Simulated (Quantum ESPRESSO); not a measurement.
**How biaxial strain moves the moments of TmS**

Wanted: the trend of the moments of TmS with biaxial strain.

Calculated with Quantum ESPRESSO 7.5; PBE with U = 6 eV on Tm f (atomic projectors); plane waves with SSSP 1.3 efficiency PBE potentials, no spin-orbit coupling.

### Step 1. Starting point

It takes space group Fm-3m (No. 225, cubic). Conventional cell: a = 5.407 Å, b = 5.407 Å, c = 5.407 Å, α = 90.00°, β = 90.00°, γ = 90.00°. Nearest to Tm lie 6 S at 2.70 Å. Nearest to S lie 6 Tm at 2.70 Å. Farther neighbours and most contacts between anions are not listed.

The cell comes from Materials Project 2023-11-01, a database of computed structures, and need not be the stable phase.

The settings of this session are cheaper than careful work needs (see the inputs), so it shows what such settings give, not the properties of the crystal.

### Step 2. Biaxial 0.94, ferro +

Lengths in the Cartesian xy plane scale by the factor; z is kept. Atoms keep their fractional places. Seeded atoms are those given a starting moment.

File pw.in:

```
&CONTROL
  calculation = 'scf'
  prefix = 'pwscf'
  outdir = './tmp'
  pseudo_dir = './pseudo'
  disk_io = 'nowf'
  tprnfor = .true.
  tstress = .true.
/
&SYSTEM
  ibrav = 0
  celldm(1) = 8
  nat = 2
  ntyp = 2
  ecutwfc = 50
  ecutrho = 400
  nbnd = 22
  occupations = 'smearing'
  smearing = 'fd'
  degauss = 0.00999582
  nspin = 2
  starting_magnetization(1) = 0.087
  starting_magnetization(2) = 0
/
&ELECTRONS
  conv_thr = 4d-09
  electron_maxstep = 150
  mixing_beta = 0.3
/
ATOMIC_SPECIES
Tm    168.9342 Tm.paw.z_23.atompaw.wentzcovitch.v1.2.upf
S      32.0600 s_pbe_v1.4.uspp.F.UPF
CELL_PARAMETERS alat
   0.0000000000000    0.6002655262671    0.6385803470937
   0.6002655262671    0.0000000000000    0.6385803470937
   0.6002655262671    0.6002655262671    0.0000000000000
ATOMIC_POSITIONS crystal
Tm      0.5000000000    0.5000000000    0.5000000000
S       0.0000000000    0.0000000000    0.0000000000
K_POINTS automatic
4 4 4 0 0 0
HUBBARD {atomic}
U Tm-4f 6.0000
```

On the command line:

```
OMP_NUM_THREADS=1 mpirun -n 2 pw.x -nk 2 -in pw.in > pw.out
```

What it wrote:

```text
Program PWSCF v.7.5 starts

     file Tm.paw.z_23.atompaw.wentzcovitch.v1.2.upf: wavefunction(s)  6S 0P 5D 0D 4F 0F renormalized
     Message from routine setup:
     using ibrav=0 with symmetry is DISCOURAGED, use correct ibrav instead

     K-points division:     npool     =       2
     Subspace diagonalization in iterative solution of the eigenvalue problem:

     bravais-lattice index     =            0
     lattice parameter (alat)  =       8.0000  a.u.
     unit-cell volume          =     235.6147 (a.u.)^3
     number of atoms/cell      =            2
     number of atomic types    =            2
     number of electrons       =        29.00
     number of Kohn-Sham states=           22
     kinetic-energy cutoff     =      50.0000  Ry
     charge density cutoff     =     400.0000  Ry
     scf convergence threshold =      4.0E-09
     mixing beta               =       0.3000
     number of iterations used =            8  plain     mixing
     Exchange-correlation=  SLA  PW   PBX  PBC
                           (   1   4   3   4   0   0   0)
     Hubbard projectors: atomic
     Hubbard parameters of DFT+U (Dudarev formulation) in eV:
     U(Tm-4f) =  6.0000

     Internal variables: lda_plus_u =T, lda_plus_u_kind = 0

     Internal variables: orbital_resolved =F, hub_pot_fix =F, apply_U = F

     celldm(1)=   8.000000  celldm(2)=   0.000000  celldm(3)=   0.000000
     celldm(4)=   0.000000  celldm(5)=   0.000000  celldm(6)=   0.000000

     crystal axes: (cart. coord. in units of alat)
               a(1) = (   0.000000   0.600266   0.638580 )
               a(2) = (   0.600266   0.000000   0.638580 )
               a(3) = (   0.600266   0.600266   0.000000 )

     reciprocal axes: (cart. coord. in units 2 pi/alat)
               b(1) = ( -0.832965  0.832965  0.782987 )
               b(2) = (  0.832965 -0.832965  0.782987 )
               b(3) = (  0.832965  0.832965 -0.782987 )

     PseudoPot. # 1 for Tm read from file:
     Tm.paw.z_23.atompaw.wentzcovitch.v1.2.upf
     Pseudo is Projector augmented-wave + core cor, Zval = 23.0

     PseudoPot. # 2 for S  read from file:
     s_pbe_v1.4.uspp.F.UPF
     Pseudo is Ultrasoft + core correction, Zval =  6.0

     atomic species   valence    mass     pseudopotential
     Tm               23.00   168.93420     Tm( 1.00)
     S                 6.00    32.06000     S ( 1.00)

     Starting magnetic structure
     atomic species   magnetization
     Tm              0.087
     S               0.000

     16 Sym. Ops., with inversion, found

   Cartesian axes

     site n.     atom                  positions (alat units)
         1        Tm     tau(   1) = (   0.6002655   0.6002655   0.6385803  )
         2        S      tau(   2) = (   0.0000000   0.0000000   0.0000000  )

     number of k points=    13  Fermi-Dirac smearing, width (Ry)=  0.0100
                       cart. coord. in units 2pi/alat
        k(    1) = (   0.0000000   0.0000000   0.0000000), wk =   0.0156250
        k(    2) = (   0.2082412   0.2082412  -0.1957467), wk =   0.1250000
        k(    3) = (  -0.4164824  -0.4164824   0.3914934), wk =   0.0625000
        k(    4) = (   0.4164824   0.0000000   0.0000000), wk =   0.0625000
        k(    5) = (  -0.2082412  -0.6247235   0.5872401), wk =   0.2500000
        [... 8 further k-points ...]

     Dense  grid:    31869 G-vectors     FFT dimensions: (  45,  45,  45)

     Smooth grid:    11275 G-vectors     FFT dimensions: (  32,  32,  32)

     Generating pointlists ...
     new r_m :   0.2476 (alat units)  1.9809 (a.u.) for type    1
     new r_m :   0.2476 (alat units)  1.9809 (a.u.) for type    2

     Initial potential from superposition of free atoms

     starting charge      28.9956, renormalised to      29.0000

     STARTING HUBBARD OCCUPATIONS:

     =================== HUBBARD OCCUPATIONS ===================
     ------------------------ ATOM    1 ------------------------
     Tr[ns(  1)] (up, down, total) =   7.00000  5.00000 12.00000
     Atomic magnetic moment for atom   1 =   2.00000
     [... lines left out ...]
     Number of occupied Hubbard levels =   12.0000

     Atomic wfc used for Hubbard projectors are NOT orthogonalized

     Starting wfcs are   36 randomized atomic wfcs
     Checking if some PAW data can be deallocated...

     Self-consistent Calculation

     iteration #  1     ecut=    50.00 Ry     beta= 0.30
     Davidson diagonalization with overlap
     ethr =  1.00E-02,  avg # of iterations =  6.2

     =================== HUBBARD OCCUPATIONS ===================
     ------------------------ ATOM    1 ------------------------
     Tr[ns(  1)] (up, down, total) =   6.99415  6.49229 13.48644
     Atomic magnetic moment for atom   1 =   0.50186
     [... lines left out ...]
     Number of occupied Hubbard levels =   13.4864

     total energy              =    -970.06867328 Ry
     estimated scf accuracy    <       0.76959888 Ry

     total magnetization       =     0.63 Bohr mag/cell
     absolute magnetization    =     0.63 Bohr mag/cell

     iteration #  2     ecut=    50.00 Ry     beta= 0.30
     Davidson diagonalization with overlap
     ethr =  2.65E-03,  avg # of iterations =  2.8

     total energy              =    -969.99673142 Ry
     estimated scf accuracy    <       2.84168320 Ry

     total magnetization       =     2.30 Bohr mag/cell
     absolute magnetization    =     2.44 Bohr mag/cell

     [... further iterations left out ...]

     iteration # 26     ecut=    50.00 Ry     beta= 0.30
     Davidson diagonalization with overlap
     ethr =  1.56E-10,  avg # of iterations =  3.0

     total energy              =    -970.54007893 Ry
     estimated scf accuracy    <       0.00000001 Ry

     total magnetization       =     1.28 Bohr mag/cell
     absolute magnetization    =     1.45 Bohr mag/cell

     iteration # 27     ecut=    50.00 Ry     beta= 0.30
     Davidson diagonalization with overlap
     ethr =  3.85E-11,  avg # of iterations =  2.4

     Magnetic moment per site  (integrated on atomic sphere of radius R)
     atom   1 (R=0.248)  charge= 20.2308  magn=  1.3552
     atom   2 (R=0.248)  charge=  4.7250  magn= -0.0003

     End of self-consistent calculation

     =================== HUBBARD OCCUPATIONS ===================
     ------------------------ ATOM    1 ------------------------
     Tr[ns(  1)] (up, down, total) =   6.97982  5.63225 12.61207
     Atomic magnetic moment for atom   1 =   1.34758
     [... lines left out ...]
     Number of occupied Hubbard levels =   12.6121

     [... lines left out ...]
     the Fermi energy is    16.9022 ev

!    total energy              =    -970.54007893 Ry
     estimated scf accuracy    <          9.3E-10 Ry
     smearing contrib. (-TS)   =      -0.01787283 Ry
     internal energy E=F+TS    =    -970.52220610 Ry

     The total energy is F=E-TS. E is the sum of the following terms:
     one-electron contribution =    -285.17035309 Ry
     hartree contribution      =     141.52920220 Ry
     xc contribution           =     -44.54382567 Ry
     ewald contribution        =    -294.67023868 Ry
     Hubbard energy            =       0.17242992 Ry
     one-center paw contrib.   =    -487.83942078 Ry

     total magnetization       =     1.28 Bohr mag/cell
     absolute magnetization    =     1.45 Bohr mag/cell

     convergence has been achieved in  27 iterations

     Forces acting on atoms (cartesian axes, Ry/au):

     atom    1 type  1   force =     0.00000000   -0.00000000    0.00000000
     atom    2 type  2   force =     0.00000000    0.00000000    0.00000000

     Total force =     0.000000     Total SCF correction =     0.000000

     Computing stress (Cartesian axis) and pressure

          total   stress  (Ry/bohr**3)                   (kbar)     P=      282.60
   0.00243955  -0.00000000   0.00000000          358.87       -0.00        0.00
  -0.00000000   0.00243955   0.00000000           -0.00      358.87        0.00
   0.00000000   0.00000000   0.00088405            0.00        0.00      130.05

=------------------------------------------------------------------------------=
   JOB DONE.
=------------------------------------------------------------------------------=
```

Wall time 56 s (2 MPI ranks of Arm Neoverse V2, shared host); peak memory 0.44 GiB.

Spin moment in the atom's sphere by atom:

| atom | spin moment in the atom's sphere (μB) |
| --- | --- |
| Tm1 | 1.36 |
| S2 | 0.00 |

This step gave:

```yaml
smearing_term_ts: 0.2432 eV
pressure: 28.26 GPa
magnetization: 1.28 μB
absolute_magnetization: 1.451 μB
final_state: ferromagnetic
```

### Step 3. Biaxial 0.94, antiferro q=(0,1/2,1/2) +-

The wavevector q is in fractions of the reciprocal vectors of the crystal's primitive cell, as the cells of these inputs are built from it; moments change sign between cells as cos(2π q·R).

File pw.in:

```
&CONTROL
  calculation = 'scf'
  prefix = 'pwscf'
  outdir = './tmp'
  pseudo_dir = './pseudo'
  disk_io = 'nowf'
  tprnfor = .true.
  tstress = .true.
/
&SYSTEM
  ibrav = 0
  celldm(1) = 8
  nat = 4
  ntyp = 3
  ecutwfc = 50
  ecutrho = 400
  nbnd = 38
  occupations = 'smearing'
  smearing = 'fd'
  degauss = 0.00999582
  nspin = 2
  starting_magnetization(1) = 0.087
  starting_magnetization(2) = -0.087
  starting_magnetization(3) = 0
/
&ELECTRONS
  conv_thr = 8d-09
  electron_maxstep = 150
  mixing_beta = 0.3
/
ATOMIC_SPECIES
Tm1   168.9342 Tm.paw.z_23.atompaw.wentzcovitch.v1.2.upf
Tm2   168.9342 Tm.paw.z_23.atompaw.wentzcovitch.v1.2.upf
S      32.0600 s_pbe_v1.4.uspp.F.UPF
CELL_PARAMETERS alat
   0.0000000000000    0.6002655262671    0.6385803470937
   1.2005310525366    0.0000000000000    1.2771606941873
   1.2005310525366    0.6002655262671    0.6385803470937
ATOMIC_POSITIONS crystal
Tm1     0.5000000000    0.0000000000    0.5000000000
Tm2     0.5000000000    0.5000000000    0.5000000000
S       0.0000000000    0.0000000000    0.0000000000
S       0.0000000000    0.5000000000    0.0000000000
K_POINTS automatic
4 2 4 0 0 0
HUBBARD {atomic}
U Tm1-4f 6.0000
U Tm2-4f 6.0000
```

What it wrote:

```text
     [... lines left out ...]
Program PWSCF v.7.5 starts
     [... lines left out ...]
     number of atoms/cell      =            4
     [... lines left out ...]
     number of electrons       =        58.00
     number of Kohn-Sham states=           38
     kinetic-energy cutoff     =      50.0000  Ry
     charge density cutoff     =     400.0000  Ry
     scf convergence threshold =      8.0E-09
     [... lines left out ...]
      8 Sym. Ops., with inversion, found
     [... lines left out ...]
     number of k points=    12  Fermi-Dirac smearing, width (Ry)=  0.0100
     [... lines left out ...]
     iteration # 86     ecut=    50.00 Ry     beta= 0.30
     [... lines left out ...]
[key lines of the parts left out:]
total energy              =   -1941.00671322 Ry
total magnetization       =    -0.30 Bohr mag/cell
```

Run time: 8.7 min. Hardware: 2 MPI ranks; peak memory 0.84 GiB.

Residual by cycle:

cycle, log10 residual and a bar from the least value:
```
        1        1.3 ##############################
        9        1.1 ###########################
       16        1.2 ############################
       24        0.2 ##################
       32       -0.5 ##########
       39       -0.8 ######
       47       -1.3 
       54       -0.3 ###########
       62       -0.3 ############
       70       -0.2 #############
       77       -0.9 #####
       85       -1.3
```

The run was cut off at its time limit.

After 85 cycles the residual stands at 0.047.

### Step 4. Biaxial 0.94, no spin polarisation

File pw.in:

```
&CONTROL
  calculation = 'scf'
  prefix = 'pwscf'
  outdir = './tmp'
  pseudo_dir = './pseudo'
  disk_io = 'nowf'
  tprnfor = .true.
  tstress = .true.
/
&SYSTEM
  ibrav = 0
  celldm(1) = 8
  nat = 2
  ntyp = 2
  ecutwfc = 50
  ecutrho = 400
  nbnd = 21
  occupations = 'smearing'
  smearing = 'fd'
  degauss = 0.00999582
/
&ELECTRONS
  conv_thr = 4d-09
  electron_maxstep = 150
  mixing_beta = 0.3
/
ATOMIC_SPECIES
Tm    168.9342 Tm.paw.z_23.atompaw.wentzcovitch.v1.2.upf
S      32.0600 s_pbe_v1.4.uspp.F.UPF
CELL_PARAMETERS alat
   0.0000000000000    0.6002655262671    0.6385803470937
   0.6002655262671    0.0000000000000    0.6385803470937
   0.6002655262671    0.6002655262671    0.0000000000000
ATOMIC_POSITIONS crystal
Tm      0.5000000000    0.5000000000    0.5000000000
S       0.0000000000    0.0000000000    0.0000000000
K_POINTS automatic
4 4 4 0 0 0
HUBBARD {atomic}
U Tm-4f 6.0000
```

What it wrote:

```text
     [... lines left out ...]
Program PWSCF v.7.5 starts
     [... lines left out ...]
     number of atoms/cell      =            2
     [... lines left out ...]
     number of electrons       =        29.00
     number of Kohn-Sham states=           21
     kinetic-energy cutoff     =      50.0000  Ry
     charge density cutoff     =     400.0000  Ry
     scf convergence threshold =      4.0E-09
     [... lines left out ...]
     16 Sym. Ops., with inversion, found
     [... lines left out ...]
     number of k points=    13  Fermi-Dirac smearing, width (Ry)=  0.0100
     [... lines left out ...]
     iteration # 21     ecut=    50.00 Ry     beta= 0.30
     [... lines left out ...]
     Tr[ns(  1)] =  12.83017
     [... lines left out ...]
     the Fermi energy is    15.9893 ev
!    total energy              =    -970.47573438 Ry
     estimated scf accuracy    <          3.0E-09 Ry
     smearing contrib. (-TS)   =      -0.02194114 Ry
     [... lines left out ...]
     convergence has been achieved in  21 iterations
     [... lines left out ...]
     Total force =     0.000000     Total SCF correction =     0.000000
     [... lines left out ...]
          total   stress  (Ry/bohr**3)                   (kbar)     P=      285.35
     [... lines left out ...]
```

Elapsed: 27 s, on 2 MPI ranks; peak memory 0.35 GiB; 54 s of CPU time.

This step gave:

| Property | Result |
| --- | --- |
| smearing term TS | 0.2985 eV |
| pressure | 28.53 GPa |
| final state | non-magnetic (no spin polarisation) |

### Step 5. Biaxial 1.04, no spin polarisation

pw.in: that of step 4 with these lines changed.

```diff
@@ -30,5 +30,5 @@
 CELL_PARAMETERS alat
-   0.0000000000000    0.6002655262671    0.6385803470937
-   0.6002655262671    0.0000000000000    0.6385803470937
-   0.6002655262671    0.6002655262671    0.0000000000000
+   0.0000000000000    0.6641235609765    0.6385803470937
+   0.6641235609765    0.0000000000000    0.6385803470937
+   0.6641235609765    0.6641235609765    0.0000000000000
 ATOMIC_POSITIONS crystal
```

What it wrote:

```text
     [... lines left out ...]
Program PWSCF v.7.5 starts
     [... lines left out ...]
     number of atoms/cell      =            2
     [... lines left out ...]
     number of electrons       =        29.00
     number of Kohn-Sham states=           21
     kinetic-energy cutoff     =      50.0000  Ry
     charge density cutoff     =     400.0000  Ry
     scf convergence threshold =      4.0E-09
     [... lines left out ...]
     16 Sym. Ops., with inversion, found
     [... lines left out ...]
     number of k points=    13  Fermi-Dirac smearing, width (Ry)=  0.0100
     [... lines left out ...]
     iteration # 18     ecut=    50.00 Ry     beta= 0.30
     [... lines left out ...]
[key lines of the parts left out:]
total energy              =    -970.52853803 Ry
```

The job ended after 26 s (2 MPI ranks; peak memory 0.49 GiB).

Residual by cycle:

cycle, log10 residual and a bar from the least value:
```
        1        1.3 ########################
        2        2.4 ##############################
        4        0.1 #################
        5       -0.2 ################
        7       -0.6 #############
        8       -0.2 ################
       10       -0.8 ############
       11       -3.0 
       13       -2.6 ##
       14       -2.2 ####
       16       -2.1 #####
       17       -2.3 ####
```

The run was cut off at its time limit.

After 17 cycles the residual stands at 0.0051.

### Step 6. Trends

The runs not shown differ from these in the moved quantity alone.

Ferrimagnetic means that a moment over 0.15 μB on a transition or rare-earth metal, induced ones included, opposes the net moment. States, by row:

| biaxial | ferro + | antiferro q=(0,1/2,1/2) +- | no spin polarisation |
| --- | --- | --- | --- |
| 0.94 | ferromagnetic | - | non-magnetic |
| 0.96 | ferromagnetic | - | non-magnetic |
| 0.98 | ferromagnetic | - | non-magnetic |
| 1 | ferromagnetic | ferrimagnetic | non-magnetic |
| 1.02 | ferromagnetic | - | non-magnetic |
| 1.04 | ferromagnetic | - | - |
| 1.06 | - | - | - |

Largest site moment against biaxial:

| biaxial (factor) | ferro + (μB) | antiferro q=(0,1/2,1/2) +- (μB) |
| --- | --- | --- |
| 0.9400 | 1.36 | - |
| 0.9600 | 1.34 | - |
| 0.9800 | 1.33 | - |
| 1.0000 | 1.32 | 1.34 |
| 1.0200 | 1.30 | - |
| 1.0400 | 1.27 | - |
| 1.0600 | - | - |

Table of energy less that of the parallel start by biaxial; values in meV a seeded atom:

| biaxial (factor) | antiferro q=(0,1/2,1/2) +- | no spin polarisation |
| --- | --- | --- |
| 0.9400 | - | 875 |
| 0.9600 | - | 875 |
| 0.9800 | - | 867 |
| 1.0000 | -688 | 983 |
| 1.0200 | - | 840 |
| 1.0400 | - | - |
| 1.0600 | - | - |

The energy over the lowest by biaxial; values in meV an atom:

| biaxial (factor) | ferro + | antiferro q=(0,1/2,1/2) +- | no spin polarisation |
| --- | --- | --- | --- |
| 0.9400 | 633 | - | 1070 |
| 0.9600 | 497 | - | 935 |
| 0.9800 | 403 | - | 837 |
| 1.0000 | 344 | 0 | 835 |
| 1.0200 | 311 | - | 731 |
| 1.0400 | 300 | - | - |
| 1.0600 | - | - | - |

### Step 7. Summary of results

```json
{
  "moment, parallel start": "1.27 to 1.36 μB",
  "states met from these starts": "ferrimagnetic and ferromagnetic"
}
```

In words: The moment of the parallel start goes from 1.36 μB at 0.94 to 1.27 μB at 1.04. The net moment of the cell goes from 1.28 to 1.22 μB. The radius of the spheres follows the nearest distance, so part of the change of the site moments is the spheres'. The largest moment of the start antiferro q=(0,1/2,1/2) +- lies between 1.34 and 1.34 μB. Dashes mark runs that did not finish or were not started for lack of time. Under a U these runs seem to end in unlike orbital states: the fillings of their corrected shells differ, or their energies lie too far apart for exchange alone. The differences are then no exchange energies, and the ranking says little of the magnetic order. Seeding all runs from one set of occupation matrices is the usual remedy. Open 4f shells have many stationary orbital fillings, so the state need not be the lowest, and spin-only moments miss the orbital part. Energies are free energies at an electronic temperature of 1580 K, which lowers moments and differences where the moments are itinerant. Degenerate orbitals of a corrected shell are partly filled. Whether a state of lower symmetry lies under this one was not tested; under a U it often does.

[Logs and program files are shortened in this print: banners, set-up blocks, solver, clock and traceback lines can be left out without a mark of their own.]

[Logs are printed without paths, hosts, clocks, repeated set-up lines and the standing remarks that a program may print on its own settings, such as how far it seeks lower states.]

[Hosts, paths, dates, database ids (printed as entryN), source tags and the programs' standing remarks are cut or masked in the printed files.]

[Where a cell is said to come from a database of computed structures, the database is the Materials Project.]
